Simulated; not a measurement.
**V_O (site 1) in PdSO4 (C2/c), charge +2**

How does the lattice of PdSO4 (C2/c) respond to V_O (site 1) at charge +2, and which states lie at the filling edge? The model is a cell of 48 host atoms with 1 O taken out.

Program: an electronic-structure code. Level of theory: plane-wave PAW DFT, LDA and PBEsol; relaxation and single points of a defect supercell at fixed charge in a uniform background. Results are calculated unless marked as measured.

Report form: the programs' logs are mostly left out.

### Step 1. The structure

The cell holds 47 atoms: 8 Pd, 8 S and 31 O. Its edges and angles: a = 9.663 Å, b = 9.355 Å, c = 9.505 Å, α = 61.6°, β = 72.9°, γ = 59.9°. It derives from PdSO4 (space group C2/c). Nearest the centre at fractional (0.646, 0.442, 0.569): S11 at 1.48 Å, Pd8 at 1.98 Å, O23 at 2.38 Å, O19 at 2.42 Å, O43 at 2.46 Å, O20 at 2.70 Å, O26 at 2.90 Å, O37 at 2.93 Å. The cell carries charge +2.

Known beforehand: the electronic dielectric constant, principal values (3.84, 4.15, 4.88), and the static one, principal values (5.25, 5.51, 6.63), computed on the host (DFPT, LDA).

The cell's shortest repeat is 9.4 Å.

### Step 2. Relaxing the atoms, LDA

The atoms start from small random displacements. Forces are taken at the zone centre alone. The cell holds 2 electrons fewer than the neutral one, with a uniform background that keeps it neutral on the whole.

A first try with fixed occupations did not converge (80 cycles in all, 15 s). This run has a Fermi–Dirac width of 0.01 eV.

Input file qp2.relax_smeared/input.yaml:

```yaml
crystal:
  lattice:
    - [-1.42657716, 6.12807884, 7.33403618]
    - [5.839451, 0.0, 7.30859539]
    - [7.26602816, 6.12807884, -0.02544079]
  atoms:
    - { symbol: Pd, position: [0.0, 0.5, 0.25] }
    - { symbol: Pd, position: [0.0, 0.5, 0.75] }
    - { symbol: Pd, position: [0.5, 0.0, 0.25] }
    - { symbol: Pd, position: [0.5, 0.0, 0.75] }
    - { symbol: Pd, position: [0.0, 0.0, 0.25] }
    - { symbol: Pd, position: [0.0, 0.0, 0.75] }
    - { symbol: Pd, position: [0.5, 0.5, 0.25] }
    - { symbol: Pd, position: [0.5, 0.5, 0.75] }
    - { symbol: S, position: [0.16438626, 0.08561374, 0.41438626] }
    - { symbol: S, position: [0.16438626, 0.08561374, 0.91438626] }
    - { symbol: S, position: [0.66438626, 0.58561374, 0.41438626] }
    - { symbol: S, position: [0.66438626, 0.58561374, 0.91438626] }
    - { symbol: S, position: [0.33561374, 0.41438626, 0.08561374] }
    - { symbol: S, position: [0.33561374, 0.41438626, 0.58561374] }
    - { symbol: S, position: [0.83561374, 0.91438626, 0.08561374] }
    - { symbol: S, position: [0.83561374, 0.91438626, 0.58561374] }
    - { symbol: O, position: [0.16635356, 0.04505252, 0.28044555] }
    - { symbol: O, position: [0.16635356, 0.04505252, 0.78044555] }
    - { symbol: O, position: [0.66635356, 0.54505252, 0.28044555] }
    - { symbol: O, position: [0.66635356, 0.54505252, 0.78044555] }
    - { symbol: O, position: [0.03044555, 0.25814837, 0.41635356] }
    - { symbol: O, position: [0.03044555, 0.25814837, 0.91635356] }
    - { symbol: O, position: [0.53044555, 0.75814837, 0.41635356] }
    - { symbol: O, position: [0.53044555, 0.75814837, 0.91635356] }
    - { symbol: O, position: [0.33364644, 0.45494748, 0.21955445] }
    - { symbol: O, position: [0.33364644, 0.45494748, 0.71955445] }
    - { symbol: O, position: [0.83364644, 0.95494748, 0.21955445] }
    - { symbol: O, position: [0.83364644, 0.95494748, 0.71955445] }
    - { symbol: O, position: [0.46955445, 0.24185163, 0.08364644] }
    - { symbol: O, position: [0.46955445, 0.24185163, 0.58364644] }
    - { symbol: O, position: [0.96955445, 0.74185163, 0.08364644] }
    - { symbol: O, position: [0.96955445, 0.74185163, 0.58364644] }
    - { symbol: O, position: [0.18101711, 0.40693503, 0.10443972] }
    - { symbol: O, position: [0.18101711, 0.40693503, 0.60443972] }
    - { symbol: O, position: [0.68101711, 0.90693503, 0.10443972] }
    - { symbol: O, position: [0.68101711, 0.90693503, 0.60443972] }
    - { symbol: O, position: [0.35443972, 0.55760814, 0.43101711] }
    - { symbol: O, position: [0.35443972, 0.55760814, 0.93101711] }
    - { symbol: O, position: [0.85443972, 0.05760814, 0.43101711] }
    - { symbol: O, position: [0.85443972, 0.05760814, 0.93101711] }
    - { symbol: O, position: [0.31898289, 0.09306497, 0.39556028] }
    - { symbol: O, position: [0.31898289, 0.09306497, 0.89556028] }
    - { symbol: O, position: [0.81898289, 0.59306497, 0.39556028] }
    - { symbol: O, position: [0.81898289, 0.59306497, 0.89556028] }
    - { symbol: O, position: [0.14556028, 0.94239186, 0.06898289] }
    - { symbol: O, position: [0.14556028, 0.94239186, 0.56898289] }
    - { symbol: O, position: [0.64556028, 0.44239186, 0.06898289] }
  host:
    repeats: [1, 1, 1]
    atoms:
      - { symbol: Pd, position: [0.0, 0.5, 0.25] }
      - { symbol: Pd, position: [0.0, 0.5, 0.75] }
      # ... 46 more atoms of the perfect host
total_charge: 2
basis:
  ecutwfc: 420
  xc_grid: 2
hamiltonian:
  xc: lda
kpoints:
  mp_grid: { grid: [1, 1, 1] }
scf:
  occupations: { method: fermi_dirac, width: 0.01 }
  max_iter: 80
output:
  forces: true
  charged_corrections:
    epsilon: [[4.16, 0.0, -0.48], [0.0, 4.15, 0.0], [-0.48, 0.0, 4.56]]
    static_epsilon: [[5.67, 0.0, -0.63], [0.0, 5.51, 0.0], [-0.63, 0.0, 6.21]]
    defect_position: [0.643647, 0.451239, 0.564137]
relax:
  f_tol: 0.02
  max_steps: 80
  random_displacement: { seed: 2944 }
checkpoint:
  write: "../qp2.relax_smeared.run"
  compress: false
  write_wavefunctions: true
  write_every: 100000
```

Started as:

```console
$ dft run input.yaml --threads 4 --pin off --max-ram 6594MiB --backend cpu --events-out ev --progress --plain --runs-dir out
```

Wall time 46 s (4 threads of Arm Neoverse V2, shared host); peak memory 0.77 GiB; 2.8 min of CPU time.

Relaxation path:

```
step  energy less that of the first step (eV)  largest force component (eV/Å)
   1                                   0.0000                          6.5569
   2                                  -2.4499                          3.9364
   3                                  -3.8390                          1.4866
   4                                  -4.0786                          0.4190
   5                                  -4.0968                          0.4067
   6                                  -4.1177                          0.0898
   7                                  -4.1192                          0.0549
   8                                  -4.1135                          0.1774
   9                                  -4.1204                          0.0469
  10                                  -4.1183                          0.0907
  11                                  -4.1212                          0.0120
```

Relaxation steps 8, 10 were tried and not accepted.

The atoms that moved most (Å, from the sites as typed, ahead of the random displacement, the mean shift of all atoms taken out):

```csv
atom,dx,dy,dz,length
O19,0.185,0.325,-0.352,0.513
S11,0.270,0.143,-0.169,0.349
Pd8,-0.227,-0.070,0.236,0.335
O43,0.141,0.162,-0.201,0.294
O38,-0.203,-0.092,0.010,0.223
O26,-0.147,-0.001,0.165,0.221
O25,-0.083,-0.108,0.154,0.206
O37,-0.092,-0.119,-0.059,0.162
```

The largest force component ends at 0.0120 eV/Å, within the tolerance of 0.02 eV/Å. The energy fell by 4.12 eV, counted from the randomly displaced start.

Neighbours of the ideal centre at the end:

```csv
atom,distance (Å)
S11,1.225
Pd8,1.696
O19,1.954
O43,2.231
O23,2.458
O20,2.697
O26,2.700
O37,3.059
S14,3.085
O30,3.098
```

### Step 3. Levels and charges at this geometry

Defect states can disperse in a cell of this size, so the energy is taken again at a 2×2×2 shifted mesh, on the relaxed structure. This run also reports how far each state near the gap is spread.

The sampling is now a 2×2×2 shifted mesh.

Input file qp2.point/input.yaml:

```yaml
crystal:
  checkpoint: "../qp2.relax_smeared.run"
  host: checkpoint
total_charge: 2
basis:
  ecutwfc: 420
  xc_grid: 2
hamiltonian:
  xc: lda
kpoints:
  mp_grid: { grid: [2, 2, 2], shift: [0.5, 0.5, 0.5] }
scf:
  occupations: { method: fermi_dirac, width: 0.01 }
  max_iter: 80
output:
  forces: true
  eigenvalues: true
  charged_corrections:
    epsilon: [[4.16, 0.0, -0.48], [0.0, 4.15, 0.0], [-0.48, 0.0, 4.56]]
    static_epsilon: [[5.67, 0.0, -0.63], [0.0, 5.51, 0.0], [-0.63, 0.0, 6.21]]
    defect_position: [0.643647, 0.451239, 0.564137]
  eigenstates: { localisation: true }
  populations: true
  band_densities: [{ bands: [v1, v1] }, { bands: [c1, c1] }]
  write_density: true
  write_potential: true
  volumetric_format: npy
  elf: true
checkpoint:
  write: "../qp2.point.run"
  compress: false
  write_wavefunctions: false
  write_every: 100000
```

Elapsed: 49 s, on 4 threads; peak memory 2.8 GiB.

Under LDA at a 2×2×2 shifted mesh the largest force component on this structure is 0.27 eV/Å, so it isn't at rest in these settings.

States next to the filling edge at the first k-point, on the run's own zero (eigenstates.tsv). The participation number counts the atoms that a state is spread over, of 47; bands count from 0.

```csv
spin,band,energy (eV),occupation,participation,largest share on,share
both,182,4.612,2.00,12.7,Pd7,0.17
both,183,4.674,2.00,19.3,Pd3,0.12
both,184,4.723,2.00,13.2,Pd3,0.17
both,185,4.756,2.00,12.5,Pd4,0.16
both,186,4.774,2.00,10.5,Pd6,0.17
both,187,4.852,0.40,16.9,Pd1,0.11
both,188,4.939,0.00,16.6,Pd7,0.12
both,189,6.117,0.00,8.0,Pd8,0.31
both,190,6.497,0.00,13.9,Pd1,0.19
both,191,6.582,0.00,14.2,Pd1,0.16
both,192,6.683,0.00,12.0,Pd7,0.18
```

Löwdin populations of the atoms near the centre, and their excess over far atoms of the same element, which can also hold differences between inequivalent host sites (the log counts sites from 0):

| atom | distance from the centre (Å) | electrons | excess |
| --- | --- | --- | --- |
| S11 | 1.22 | 4.170 | 0.666 |
| Pd8 | 1.70 | 16.760 | 0.168 |
| O19 | 1.95 | 6.712 | -0.009 |
| O43 | 2.23 | 6.696 | -0.025 |
| O23 | 2.46 | 6.708 | -0.014 |
| O20 | 2.70 | 6.740 | 0.018 |
| O26 | 2.70 | 6.737 | 0.015 |
| O37 | 3.06 | 6.702 | -0.019 |

Valence density in the ac plane at fractional y = 0.442, through the centre, with atoms of Pd and S and O within 0.45 Å of it. It is the smooth field of the valence electrons, not physical close to the nuclei.

Ten steps, logarithmic in the rise over the least value, from '_' (0 e/Å³) to '@' (10 e/Å³), each cell a mean:
```
________....::::--==++==--..____..--====--::........__
..______________..--====--::..__....::::::::....::....
--::..____________..::--::::......::::--::::....::::--
****==::________......::::------::::--====::....::==**
@@%%**--..__..::------::--**##**==--======--....::++##
@@@@%%++::....--**##**====##@@@@**==------::......==##
##%%**==--..::==##@@%%**==**%%@@##==::::....____..::++
--====++++==--==**%%%%**====**##**==::..__________..::
..::==**##**++==++****++--::------::::..______________
__..--**%%%%**++==++++==::......::::::....____________
____::==**##**++====++==::..__..::::--::::......______
______::--========++++==::..____..::----::::::::....__
________......::--==++==--..__..::------::::::::::..__
..______________..--------::....--==++==::..::::::::..
--::..____________..::--------::==**##**==::....::--==
##**--..________......--++****====++####++::....::++##
@@%%**--..__..::--------##@@@@##====++++==::....--**%%
@@@@##--....::==**##++==**@@@@@@**--::::::..____::++%%
####++--::..::==##%%%%++==##%%%%++--....________..--++
--========----==**%%%%++----++++==--::..__________..::
..::==##%%##++++++****==::::::==++**++--..____________
__..==##@@%%##++==++++--::..::==##%%%%**::____________
____::++####**++====++==::....--**%%%%##==..__________
____..::==========++++==::..__..==**##**==::....______
```
Columns run along a (9.7 Å), rows up along c (9.5 Å). Atoms in or near the plane, at fractional coordinates: Pd at (0.99, 0.26), Pd at (0.01, 0.75), Pd at (0.50, 0.25), S at (0.33, 0.07), S at (0.34, 0.58), O at (0.66, 0.34), O at (0.34, 0.20), O at (0.35, 0.70), O at (0.17, 0.10), O at (0.18, 0.61), O at (0.66, 0.07).

ELF in the ac plane at fractional y = 0.442, through the centre, with atoms of Pd and S and O within 0.45 Å of it. It is the smooth field of the valence electrons, not physical close to the nuclei.

Ten even steps from '_' (0.00) to '@' (0.87), each cell a mean:
```
______..====::::==####**==::____::==++++==....::::..__
________________::==****++--________..::::::..::....__
::::....__________..--==--::..____::==++==::____......
++==--::..____....____......::::..==##%%%%==____..::==
++++++--..__..**%%##--..::==++++--::##@@@@##::__..==**
++****==..__::##@@@@@@==::++****++::--##%%%%--__..--++
**++--::......**%%**##%%----******==..::====..__..::==
--::::++##++::==##****%%++::++++==--::____________..::
....++@@%%##**++**@@%%##==..::--::::::..____________..
__..**@@%%##%%##::==**++::....::--++**==..__....______
__..++@@@@@@%%##::::====::____..==##%%##--::==++--____
____::**%%%%**==++####**--______::==****==--++##++::__
______..--==::..==####++--..____::==++==----++**++::__
....____________::==++==--..__..++%%%%**--..::--::..__
--::::..__________..::::..::::..**@@@@@@##::____....::
++++--::______....____..--++++----%%@@@@@@==____..==++
++**++--..__--##%%**::::++****++::==##@@@@++____::++++
****++::..__--%%@@@@%%----++++**++::::==++--____::==++
**==::..::..::##%%**%%##::==**++==::____________..--==
::..::**##++::==##**##%%==::--::::--::..__________::::
....**@@%%##**++##@@%%##--....==%%@@%%##--__________..
__::##@@++++%%##::==**++..__..##@@**%%@@**..__________
__..**@@@@%%%%##::__====::__..##@@**++%%**..__________
____--##@@%%**++++**##**--____--%%%%%%%%++....::::____
```
Columns run along a (9.7 Å), rows up along c (9.5 Å). Atoms in or near the plane, at fractional coordinates: Pd at (0.99, 0.26), Pd at (0.01, 0.75), Pd at (0.50, 0.25), S at (0.33, 0.07), S at (0.34, 0.58), O at (0.66, 0.34), O at (0.34, 0.20), O at (0.35, 0.70), O at (0.17, 0.10), O at (0.18, 0.61), O at (0.66, 0.07).

Electrostatic potential energy in the ac plane at fractional y = 0.442, through the centre, with atoms of Pd and S and O within 0.45 Å of it. With pseudopotentials it is smooth inside the atoms' cores, unlike the true potential.

Values in eV, 13 rows by 16 columns, each cell a mean:
```
 11  12  12  11   7  -1  -1   7  10  10   7   2   4   9  10  10
 -4   6  11  12  12  10   8   7   6   8   9   6   7   9   8   0
-38 -19   7  11  10   3   6  -4 -23 -12   5   4   8  10   7 -20
-26 -22   3   8   0 -35 -26  -5 -31 -31  -2   9  11  12  10  -2
  6   0 -21 -11 -16 -32 -20   4   0  -4   4   9  11  12  12  10
 12   8 -19 -25 -29 -35 -22   5   9   8   6   5   9  11  12  12
 12  12  11   8  -2 -19 -11   5   9   9   5   1   6   9  11  11
  7  10  12  12  10   8   5   5   7   8  -5  -4   7   9   8   6
-26  -2  10  12  12  10   6 -13 -22  -4  -9 -16   8  10   4 -21
-38 -19   7  10   3 -18  -6 -20 -40 -27   3   9  11  11   7 -19
 -4  -3  -3   4  -5 -35 -23   2 -11 -10   4  10  12  12  11   6
 11   0 -35 -29 -29 -33 -13   7   9  -8 -30  -6  11  12  12  11
 12  11  -5 -12 -21 -34 -23   5  10   3 -27 -19   7  11  12  12
```
Columns run along a (9.7 Å; values clipped at the 3rd and 97th percentile), rows up along c (9.5 Å). Atoms in or near the plane, at fractional coordinates: Pd at (0.99, 0.26), Pd at (0.01, 0.75), Pd at (0.50, 0.25), S at (0.33, 0.07), S at (0.34, 0.58), O at (0.66, 0.34), O at (0.34, 0.20), O at (0.35, 0.70), O at (0.17, 0.10), O at (0.18, 0.61), O at (0.66, 0.07).

### Step 4. Levels and charges at this geometry, PBEsol

PBEsol on the same structure is run to see how far the result rests on the functional, though not on the errors that semilocal functionals share; the sampling changes too, to the zone centre alone, so differences hold both changes. This run also reports how far each state near the gap is spread.

The sampling is now the zone centre alone.

qp2.pbesol/input.yaml, as its differences from qp2.point/input.yaml of step 3:

```diff
@@ -8,5 +8,5 @@
 hamiltonian:
-  xc: lda
+  xc: pbesol
 kpoints:
-  mp_grid: { grid: [2, 2, 2], shift: [0.5, 0.5, 0.5] }
+  mp_grid: { grid: [1, 1, 1] }
 scf:
@@ -29,3 +29,4 @@
 checkpoint:
-  write: "../qp2.point.run"
+  read: "../qp2.relax_smeared.run"
+  write: "../qp2.pbesol.run"
   compress: false
```

The job ended after 6.7 s (4 threads; peak memory 0.81 GiB; 24 s of CPU time).

Under PBEsol at the zone centre alone the largest force component on this structure is 0.33 eV/Å, so it isn't at rest in these settings.

[end of part 1 of 2]

[Logs are printed without paths, hosts, clocks, repeated set-up lines and the standing remarks that a program may print on its own settings, such as how far it seeks lower states.]

[Hosts, paths, dates, database ids (printed as entryN), source tags and the programs' standing remarks are cut or masked in the printed files.]

[A defect's name tells the site on which it was built; relaxed atoms can leave that site.]

[For some hosts the program warned that the k-mesh of the response run may be too coarse for force constants and the static dielectric constant; such warnings are not shown here.]
